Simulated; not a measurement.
## The GaAs/InP superlattice along [001]: levels across the interface

Wanted: how the levels line up in the GaAs/InP superlattice along [001]. Spin–orbit coupling is left out of the bands unless a step names it.

Method: DFT, LDA, plane-wave PAW, default files, scalar-relativistic.

### Step 1. The starting structure

The cell holds 16 atoms: 4 Ga, 4 As, 4 In and 4 P. Cell: a = 4.071 Å, b = 4.071 Å, c = 23.029 Å, α = 90.0°, β = 90.0°, γ = 90.0°. It derives from GaAs and InP. How the cell was made: superlattice; lower half GaAs; upper half InP; 8 atomic planes a side; in-plane lattice 5.7574 Å as the cubic edge. The structure's axis is c.

### Step 2. Relaxing the atoms

Atoms near a foreign or missing neighbour move off the ideal sites, so they are relaxed first.

input.yaml reads:

```yaml
crystal:
  lattice:
    - [4.0710612267, 0.0, 0.0]
    - [0.0, 4.0710612267, 0.0]
    - [0.0, 0.0, 23.0294]
  atoms:
    - { symbol: Ga, position: [0.0, 0.0, 0.0] }
    - { symbol: As, position: [0.5, 0.0, 0.0601370965] }
    - { symbol: Ga, position: [0.5, 0.5, 0.120274193] }
    - { symbol: As, position: [0.0, 0.5, 0.1804112895] }
    - { symbol: Ga, position: [0.0, 0.0, 0.240548386] }
    - { symbol: As, position: [0.5, 0.0, 0.3006854825] }
    - { symbol: Ga, position: [0.5, 0.5, 0.360822579] }
    - { symbol: As, position: [0.0, 0.5, 0.4209596755] }
    - { symbol: In, position: [0.0, 0.0, 0.481096772] }
    - { symbol: P, position: [0.5, 0.0, 0.5459596755] }
    - { symbol: In, position: [0.5, 0.5, 0.610822579] }
    - { symbol: P, position: [0.0, 0.5, 0.6756854825] }
    - { symbol: In, position: [0.0, 0.0, 0.740548386] }
    - { symbol: P, position: [0.5, 0.0, 0.8054112895] }
    - { symbol: In, position: [0.5, 0.5, 0.870274193] }
    - { symbol: P, position: [0.0, 0.5, 0.9351370965] }
kpoints:
  mp_grid: { grid: [6, 6, 1] }
scf:
  occupations: { method: fermi_dirac, width: 0.02 }
  n_extra_bands: 16
hamiltonian:
  xc: lda
  pseudopotentials: { kind: paw }
output:
  forces: true
relax:
  f_tol: 0.03
  max_steps: 40
  cell: { fix: [a, b, angles] }
```

The run is started by

```bash
$ dft run input.yaml --threads 4 --pin off --max-ram 10240MiB --backend cpu --events-out ev --progress --plain --runs-dir out
```

Numbers of over 12 decimals in the logs are rounded to 6 here.

Log:

```text
scf.n_extra_bands = 16 over 92 filled bands (N_el = 184.0): the run solves 108 bands
Engine: dft, x86_64-unknown-linux-gnu
Pseudopotentials: kind: paw
Pseudopotential: Ga, paw, valence charge 13, recommended cutoff 420 eV (normal), Ga.paw
Pseudopotential: As, paw, valence charge 15, recommended cutoff 420 eV (normal), As.paw
Pseudopotential: In, paw, valence charge 13, recommended cutoff 420 eV (normal), In.paw
Pseudopotential: P, paw, valence charge 5, recommended cutoff 420 eV (normal), P.paw
Functional definition: SPW92
  exchange = slater_x
  correlation = pw_c
Crystal: 16 atoms, lattice volume = 381.679 Å³
Basis set: ecut = 420 eV, 7493 PW (Γ)
Bands: 108, of which v1, the nominal top of the filled ones, is band 92 counted from 1 (91 counted from 0)
Symmetry: 4 space group operations
Space group: Pmm2 (ITA 25), of the structure as read, at distance tolerance 7.3e-5 Å
k-points: 16 of 36
Non-local potential: Ga, projectors of the file, l = 0: 2, l = 1: 2, l = 2: 3, l = 3: 1
Non-local potential: As, projectors of the file, l = 0: 2, l = 1: 2, l = 2: 3, l = 3: 1
Non-local potential: In, projectors of the file, l = 0: 2, l = 1: 2, l = 2: 2, l = 3: 2
Non-local potential: P, projectors of the file, l = 0: 2, l = 1: 2, l = 2: 2
PAW form: soft (Blöchl's): semilocal exchange-correlation on the pseudo side does not see the compensation charge
PAW frozen core: Ga, regenerated for the run's functional, and the local potential with it (the file was generated under x = pbe(κ = 0.804, μ = 0.219515), c = pbe(β = 0.066725))
PAW frozen core: As, regenerated for the run's functional, and the local potential with it (the file was generated under x = pbe(κ = 0.804, μ = 0.219515), c = pbe(β = 0.066725))
PAW frozen core: In, regenerated for the run's functional, and the local potential with it (the file was generated under x = pbe(κ = 0.804, μ = 0.219515), c = pbe(β = 0.066725))
PAW frozen core: P, regenerated for the run's functional, and the local potential with it (the file was generated under x = pbe(κ = 0.804, μ = 0.219515), c = pbe(β = 0.066725))
PAW one-centre angular grid: Ga, 590 points (default); XC on 64 Gauss nodes
PAW one-centre angular grid: As, 590 points (default); XC on 64 Gauss nodes
PAW one-centre angular grid: In, 590 points (default); XC on 64 Gauss nodes
PAW one-centre angular grid: P, 110 points (default); XC on 64 Gauss nodes
Initial density: superposition of atomic densities (neutral atoms: chi_scale 0, normalization atom), corrected by the library's trained network
Initial wavefunctions: pseudopotential atomic-orbital guess
Functional: x = slater, c = lda
SCF iter   1: F=—  HF=-58658.954203 eV  |F-HF|=—  |Δ(HF+E_count)|=         —  Δρ=6.91e-3  dr2=1.68e-1  ethr=1.77e-3  ⟨swp⟩=7.5  Hψ=7179  notcnv=0  defer=7
preconditioner: auto → Resta (q_TF=auto, 2.416 Å⁻¹)  ε∞=3.9  [insulator: Δε(μ)=0.269 eV  Ē_g=13.476 eV  σ=0.020 eV  W_gap=1.00  n_scr=96 (ndim 8)  ℏωp=22.8 eV  f_vac=0.050  D(μ)=0.01/eV (n_scr^D=0)  ε∞_Penn≈3.9]
SCF iter   2: F=—  HF=-58658.899331 eV  |F-HF|=—  |Δ(HF+E_count)|=   5.49e-2  Δρ=3.25e-3  dr2=3.80e-2  ethr=9.12e-5  ⟨swp⟩=2.3  Hψ=2393  notcnv=0  defer=141
SCF iter   3: F=—  HF=-58658.891641 eV  |F-HF|=—  |Δ(HF+E_count)|=   7.69e-3  Δρ=8.14e-4  dr2=1.60e-2  ethr=2.06e-5  ⟨swp⟩=4.2  Hψ=3230  notcnv=0  defer=141
SCF iter   4: F=—  HF=-58658.890030 eV  |F-HF|=—  |Δ(HF+E_count)|=   1.61e-3  Δρ=3.92e-4  dr2=8.33e-4  ethr=8.69e-6  ⟨swp⟩=2.6  Hψ=1920  notcnv=0  defer=141
SCF iter   5: F=—  HF=-58658.890051 eV  |F-HF|=—  |Δ(HF+E_count)|=   2.12e-5  Δρ=1.10e-4  dr2=7.62e-5  ethr=4.53e-7  ⟨swp⟩=2.2  Hψ=1870  notcnv=0  defer=141
SCF iter   6: F=—  HF=-58658.890196 eV  |F-HF|=—  |Δ(HF+E_count)|=   1.45e-4  Δρ=4.30e-5  dr2=1.45e-5  ethr=4.14e-8  ⟨swp⟩=2.2  Hψ=3155  notcnv=0  defer=141
SCF iter   7: F=—  HF=-58658.890196 eV  |F-HF|=—  |Δ(HF+E_count)|=   2.00e-7  Δρ=1.85e-5  dr2=1.62e-6  ethr=7.86e-9  ⟨swp⟩=2.0  Hψ=3030  notcnv=0  defer=141
SCF iter   8: F=—  HF=-58658.890196 eV  |F-HF|=—  |Δ(HF+E_count)|=   1.43e-7  Δρ=5.71e-6  dr2=2.41e-7  ethr=8.82e-10  ⟨swp⟩=2.1  Hψ=2748  notcnv=0  defer=141
SCF iter   9: F=-58658.890196 eV  HF=-58658.890196 eV  |F-HF|=2.85e-8  |Δ(HF+E_count)|=   3.52e-8  Δρ=1.86e-6  dr2=4.43e-8  ethr=5.43e-11  ⟨swp⟩=4.3  Hψ=6199  notcnv=0
SCF 1 converged in 9 iterations: F = -58658.890196 eV  dr2 = 4.43e-8
  greatest PAW one-centre occupation: 0.999 electrons in one spin orbital (limit 2), on the As atom at site 7 (counted from 0), in its partial waves of l = 2
relax step   1: F+E_penalty+E_count = -58658.89019563 eV  Δ(F+E_penalty+E_count) = +0.000e0 eV  max|allowed force component| = 1.510e0 eV/Å  Δτ_max = 0.0000 Å  P = -1.181 GPa  Ω = 381.679 Å³  fix = [a, b, alpha, beta, gamma]  reactions: a -1.478, b -0.769 GPa  (9 SCF iters, dr2 threshold 1.00e-7 eV, accepted)
Crystal: 16 atoms, lattice volume = 375.691 Å³
Basis set: ecut = 420 eV, 7363 PW (Γ)
Initial density: handed on by an earlier stage of this run
Initial wavefunctions: those handed on with the density
iter 1 solved again at ethr=1.47e-4 eV; its pass at ethr=3.10e-3 eV (dr2=2.70e-1 eV) is discarded
SCF iter   1: F=—  HF=-58659.276022 eV  |F-HF|=—  |Δ(HF+E_count)|=         —  Δρ=1.20e-2  dr2=2.72e-1  ethr=1.47e-4  ⟨swp⟩=3.0  Hψ=8597  notcnv=0
preconditioner: auto → Resta (q_TF=auto, 2.422 Å⁻¹)  ε∞=3.9  [insulator: Δε(μ)=0.357 eV  Ē_g=13.558 eV  σ=0.020 eV  W_gap=1.00  n_scr=96 (ndim 8)  ℏωp=23.0 eV  f_vac=0.031  D(μ)=0.00/eV (n_scr^D=0)  ε∞_Penn≈3.9]
SCF iter   2: F=—  HF=-58659.219294 eV  |F-HF|=—  |Δ(HF+E_count)|=   5.67e-2  Δρ=6.04e-3  dr2=7.97e-2  ethr=1.47e-4  ⟨swp⟩=3.2  Hψ=2107  notcnv=0
SCF iter   3: F=—  HF=-58659.206175 eV  |F-HF|=—  |Δ(HF+E_count)|=   1.31e-2  Δρ=1.64e-3  dr2=5.37e-2  ethr=4.33e-5  ⟨swp⟩=6.3  Hψ=3829  notcnv=0
SCF iter   4: F=—  HF=-58659.200485 eV  |F-HF|=—  |Δ(HF+E_count)|=   5.69e-3  Δρ=4.04e-4  dr2=8.18e-4  ethr=2.92e-5  ⟨swp⟩=2.4  Hψ=2134  notcnv=0  defer=108
SCF iter   5: F=—  HF=-58659.200544 eV  |F-HF|=—  |Δ(HF+E_count)|=   5.91e-5  Δρ=1.17e-4  dr2=5.75e-5  ethr=4.45e-7  ⟨swp⟩=2.2  Hψ=2837  notcnv=0  defer=108
SCF iter   6: F=—  HF=-58659.200539 eV  |F-HF|=—  |Δ(HF+E_count)|=   4.78e-6  Δρ=5.50e-5  dr2=1.27e-5  ethr=3.13e-8  ⟨swp⟩=2.5  Hψ=3086  notcnv=0  defer=108
SCF iter   7: F=-58659.200536 eV  HF=-58659.200536 eV  |F-HF|=9.78e-9  |Δ(HF+E_count)|=   3.40e-6  Δρ=1.76e-5  dr2=1.54e-6  ethr=8.70e-10  ⟨swp⟩=3.8  Hψ=7566  notcnv=0
SCF 2 converged in 7 iterations: F = -58659.200536 eV  dr2 = 1.54e-6
  greatest PAW one-centre occupation: 0.999 electrons in one spin orbital (limit 2), on the As atom at site 3 (counted from 0), in its partial waves of l = 2
relax step   2: F+E_penalty+E_count = -58659.20053559 eV  Δ(F+E_penalty+E_count) = -3.103e-1 eV  max|allowed force component| = 3.129e-1 eV/Å  Δτ_max = 0.1512 Å  P = -0.457 GPa  Ω = 375.691 Å³  energy of the carried Pulay correction = +1.235e-3 eV  fix = [a, b, alpha, beta, gamma]  reactions: a -0.623, b -0.858 GPa  (7 SCF iters, dr2 threshold 1.60e-6 eV, accepted)
Crystal: 16 atoms, lattice volume = 376.239 Å³
Basis set: ecut = 420 eV, 7371 PW (Γ)
iter 1 solved again at ethr=7.71e-6 eV; its pass at ethr=3.10e-3 eV (dr2=1.42e-2 eV) is discarded
SCF iter   1: F=—  HF=-58659.227284 eV  |F-HF|=—  |Δ(HF+E_count)|=         —  Δρ=2.84e-3  dr2=1.50e-2  ethr=7.71e-6  ⟨swp⟩=3.7  Hψ=7382  notcnv=0
preconditioner: auto → Resta (q_TF=auto, 2.422 Å⁻¹)  ε∞=3.9  [insulator: Δε(μ)=0.349 eV  Ē_g=13.534 eV  σ=0.020 eV  W_gap=1.00  n_scr=96 (ndim 8)  ℏωp=23.0 eV  f_vac=0.033  D(μ)=0.00/eV (n_scr^D=0)  ε∞_Penn≈3.9]
SCF iter   2: F=—  HF=-58659.224232 eV  |F-HF|=—  |Δ(HF+E_count)|=   3.05e-3  Δρ=1.43e-3  dr2=4.36e-3  ethr=7.71e-6  ⟨swp⟩=2.6  Hψ=1975  notcnv=0
SCF iter   3: F=—  HF=-58659.223466 eV  |F-HF|=—  |Δ(HF+E_count)|=   7.67e-4  Δρ=4.20e-4  dr2=2.42e-3  ethr=2.37e-6  ⟨swp⟩=3.8  Hψ=2736  notcnv=0
SCF iter   4: F=—  HF=-58659.223217 eV  |F-HF|=—  |Δ(HF+E_count)|=   2.49e-4  Δρ=8.36e-5  dr2=4.77e-5  ethr=1.32e-6  ⟨swp⟩=2.4  Hψ=1974  notcnv=0
SCF iter   5: F=—  HF=-58659.223340 eV  |F-HF|=—  |Δ(HF+E_count)|=   1.23e-4  Δρ=2.87e-5  dr2=6.45e-6  ethr=2.59e-8  ⟨swp⟩=2.4  Hψ=3248  notcnv=0
SCF iter   6: F=-58659.223339 eV  HF=-58659.223339 eV  |F-HF|=6.38e-7  |Δ(HF+E_count)|=   7.97e-7  Δρ=1.24e-5  dr2=7.98e-7  ethr=8.70e-10  ⟨swp⟩=5.2  Hψ=6420  notcnv=0
SCF 3 converged in 6 iterations: F = -58659.223339 eV  dr2 = 7.98e-7
relax step   3: F+E_penalty+E_count = -58659.22333861 eV  Δ(F+E_penalty+E_count) = -2.280e-2 eV  max|allowed force component| = 4.139e-2 eV/Å  Δτ_max = 0.0466 Å  P = -0.559 GPa  Ω = 376.239 Å³  energy of the carried Pulay correction = +1.121e-3 eV  fix = [a, b, alpha, beta, gamma]  reactions: a -0.744, b -0.934 GPa  (6 SCF iters, dr2 threshold 1.60e-6 eV, accepted)
[...]
relax step   4: F+E_penalty+E_count = -58659.22356232 eV  Δ(F+E_penalty+E_count) = -2.237e-4 eV  max|allowed force component| = 4.822e-3 eV/Å  Δτ_max = 0.0042 Å  P = -0.559 GPa  Ω = 376.238 Å³  energy of the carried Pulay correction = +1.121e-3 eV  fix = [a, b, alpha, beta, gamma]  reactions: a -0.760, b -0.918 GPa  (5 SCF iters, dr2 threshold 1.07e-7 eV, accepted)
Initial wavefunctions: pseudopotential atomic-orbital guess (no wavefunctions were taken with the density)
iter 1 solved again at ethr=5.16e-7 eV; its pass at ethr=3.10e-3 eV (dr2=9.49e-4 eV) is discarded
SCF iter   1: F=—  HF=-58659.222327 eV  |F-HF|=—  |Δ(HF+E_count)|=         —  Δρ=1.83e-5  dr2=2.89e-7  ethr=5.16e-7  ⟨swp⟩=3.4  Hψ=11444  notcnv=0
eigensolver tolerance schedule: the retry pair's looser diagonalisation over-reported the residual by 3277.97 of it (diagonalisation noise at 1.20 of the residual, at the tolerance the schedule requests for it); recorded, not acted on — ethr = c·dr2/N_el stays at c = 1.0e-1
SCF iter   2: F=—  HF=-58659.222451 eV  |F-HF|=—  |Δ(HF+E_count)|=   1.24e-4  Δρ=1.06e-5  dr2=1.23e-7  ethr=1.57e-10  ⟨swp⟩=3.8  Hψ=4211  notcnv=0
SCF iter   3: F=—  HF=-58659.222451 eV  |F-HF|=—  |Δ(HF+E_count)|=   2.92e-8  Δρ=3.38e-6  dr2=2.41e-8  ethr=6.69e-11  ⟨swp⟩=2.0  Hψ=2767  notcnv=0
SCF iter   4: F=—  HF=-58659.222451 eV  |F-HF|=—  |Δ(HF+E_count)|=   2.53e-9  Δρ=6.59e-7  dr2=7.11e-9  ethr=1.31e-11  ⟨swp⟩=2.2  Hψ=3183  notcnv=0
SCF iter   5: F=—  HF=-58659.222451 eV  |F-HF|=—  |Δ(HF+E_count)|=  8.08e-10  Δρ=2.74e-7  dr2=3.78e-10  ethr=3.86e-12  ⟨swp⟩=1.9  Hψ=1890  notcnv=0
SCF iter   6: F=-58659.222451 eV  HF=-58659.222451 eV  |F-HF|=7.28e-12  |Δ(HF+E_count)|=  1.16e-10  Δρ=1.38e-7  dr2=6.43e-11  ethr=1.00e-12  ⟨swp⟩=4.8  Hψ=6222  notcnv=0
SCF 5 converged in 6 iterations: F = -58659.222451 eV  dr2 = 6.43e-11
relax step   5: F+E_penalty+E_count = -58659.22245104 eV  Δ(F+E_penalty+E_count) = +1.111e-3 eV  max|allowed force component| = 4.797e-3 eV/Å  Δτ_max = 0.0000 Å  P = -0.560 GPa  Ω = 376.238 Å³  fix = [a, b, alpha, beta, gamma]  reactions: a -0.760, b -0.918 GPa  stress off target by 8.88e-4 GPa on what of the cell is left free  SCF on the basis re-selected at this cell (its energy is not comparable with the rows above)  (6 SCF iters)
basis re-selected at this cell: Δ(F+E_penalty+E_count) = +1.111e-3 eV, ΔP = -0.001 GPa vs the last step (what re-selecting the basis moved, of the pressure what is left beyond the Pulay correction that the steps carried, after the strain that the cell walked since its last selection, with what the two solves' SCF thresholds leave and, on support functions, any second-order correction that the steps lacked; it is no m [...]
SCF converged after 6 iterations
Free energy (F): -58659.222451 eV
Harris-Foulkes:  -58659.222451 eV  (|F-HF|=7.28e-12)
Internal energy: -58659.222448 eV  (E = F + TS)
E sigma→0 (E₀):  -58659.222449 eV
Entropy (-TS):   -0.000003 eV (-0.000 meV/atom)
Fermi energy:    7.738117 eV
--- Per-component energies (eV) ---
  E_band       = -1513.127999
  E_kinetic    = 2141.982372
  E_local      = -33042.193493  (includes V_loc(G=0)·N_el)
  E_nonlocal   = 668.954550
  E_hartree    = 15961.056337
  E_xc         = -1690.620350
  E_vxc        = -1201.782370  (∫ρ·V_xc dr)
  E_paw        = -32892.729317  (= ΣΔE_a)
  E_vpaw       = -2002.201478  (= ΣTr[D̂ρ^β])
  E_aug_tail   = -0.000379  (compensation charges beyond the density's cutoff)
  E_ewald      = -9822.494560
  E_core_change = 16.822391  (= ΣΔE_core)
  E_smearing   = -0.000003  (= −TS)
  E_closure    = 0.000000  (closes the sum)
  Σ components = -58659.222451   (vs F -58659.222451, Δ=0.00e0)
--- Forces (eV/Å), atoms counted from 1 ---
  atom   1  Ga     0.00000000     0.00000000    -0.00479753
  atom   2  As     0.00000000     0.00000000     0.00419756
  atom   3  Ga     0.00000000     0.00000000    -0.00219260
  atom   4  As     0.00000000     0.00000000     0.00138271
  atom   5  Ga     0.00000000     0.00000000     0.00057895
  atom   6  As     0.00000000     0.00000000    -0.00138879
  atom   7  Ga     0.00000000     0.00000000    -0.00314362
  atom   8  As     0.00000000     0.00000000     0.00336385
  atom   9  In     0.00000000     0.00000000    -0.00191448
  atom  10  P      0.00000000     0.00000000     0.00326359
  atom  11  In     0.00000000     0.00000000    -0.00105182
  atom  12  P      0.00000000     0.00000000     0.00118880
  atom  13  In     0.00000000     0.00000000    -0.00182910
  atom  14  P      0.00000000     0.00000000     0.00210346
  atom  15  In     0.00000000     0.00000000    -0.00434298
  atom  16  P      0.00000000     0.00000000     0.00457689
  max |Σ_I F_I| component: 5.10e-6 eV/Å
--- Stress (GPa, compression-positive) ---
       -0.760112       0.000000       0.000000
        0.000000      -0.918091       0.000000
        0.000000       0.000000      -0.000888
  P = ⅓ Tr σ = -0.5597 GPa (-5.597 kbar)
--- Relaxed structure (4 steps of the walk, 4 accepted, 1 SCFs on fresh bases) ---
  F+E_penalty+E_count = -58659.22245104 eV   max|allowed force component| = 4.797e-3 eV/Å   (the final SCF, on the basis selected at the relaxed cell)
  cell:  # Å, volume = 376.2375 Å³
    - [4.0710612267, 0.0, 0.0]
    - [0.0, 4.0710612267, 0.0]
    - [0.0, 0.0, 22.701098]
  atoms:
    - { symbol: Ga, position: [0.0, 0.0, -0.00414991] }
    - { symbol: As, position: [0.5, 0.0, 0.055796] }
    - { symbol: Ga, position: [0.5, 0.5, 0.115723] }
    - { symbol: As, position: [0.0, 0.5, 0.175770] }
    - { symbol: Ga, position: [0.0, 0.0, 0.235819] }
    - { symbol: As, position: [0.5, 0.0, 0.295844] }
    - { symbol: Ga, position: [0.5, 0.5, 0.355986] }
    - { symbol: As, position: [0.0, 0.5, 0.415384] }
    - { symbol: In, position: [0.0, 0.0, 0.485314] }
    - { symbol: P, position: [0.5, 0.0, 0.550257] }
    - { symbol: In, position: [0.5, 0.5, 0.615332] }
    - { symbol: P, position: [0.0, 0.5, 0.680299] }
    - { symbol: In, position: [0.0, 0.0, 0.745289] }
    - { symbol: P, position: [0.5, 0.0, 0.810246] }
    - { symbol: In, position: [0.5, 0.5, 0.875190] }
    - { symbol: P, position: [0.0, 0.5, 0.940675] }
```

Elapsed: 48 s, on 4 threads of Intel Xeon Platinum 8488C (Sapphire Rapids), shared host; peak memory 1.4 GiB; 3.1 min of CPU time.

Relaxation path:

```
step  energy less that of the first step (eV)  largest force component (eV/Å)  pressure (GPa)  volume (Å³)
   1                                   0.0000                          1.5102           -1.18       381.68
   2                                  -0.3103                          0.3129           -0.46       375.69
   3                                  -0.3331                          0.0414           -0.56       376.24
   4                                  -0.3334                          0.0048           -0.56       376.24
  5*                                  -0.3323                          0.0048           -0.56       376.24
```

Relaxation steps marked * repeat the geometry before them on a plane-wave basis chosen anew for their cell, so energy and pressure can jump there.

The run keeps the 4 symmetry operations that it works with, so distortions that break them were not tested.

```
     cell as run  before   after  change
           a (Å)   4.071   4.071  +0.0 %
           b (Å)   4.071   4.071  +0.0 %
           c (Å)  23.029  22.701  -1.4 %
volume (Å³/atom)   23.85   23.51  -1.4 %
```

The atoms that moved most (Å, as changes of fractional coordinates times the final cell):

```
atom     dx     dy      dz  length
 As8  0.000  0.000  -0.127   0.127
 P16  0.000  0.000   0.126   0.126
In15  0.000  0.000   0.112   0.112
 As6  0.000  0.000  -0.110   0.110
 Ga7  0.000  0.000  -0.110   0.110
 P14  0.000  0.000   0.110   0.110
In13  0.000  0.000   0.108   0.108
 Ga5  0.000  0.000  -0.107   0.107
```

Numbers from this step:

```yaml
free_energy: -58659.2225 eV
fermi_energy: 7.738 eV
gap_by_band_count: 0.3563 eV
symmetry_operations: 4
pressure: -0.5597 GPa
```

The relaxation ends with a largest force component of 0.0048 eV/Å.

[end of part 1 of 4]

[Logs are printed without paths, hosts, clocks, repeated set-up lines and the standing remarks that a program may print on its own settings, such as how far it seeks lower states.]

[Hosts, paths, dates, database ids (printed as entryN), source tags and the programs' standing remarks are cut or masked in the printed files.]

[Maps of the electrostatic potential energy from the program leave out the sawtooth potential of an applied field or a dipole correction, so their vacuum need not be flat; work functions include it.]
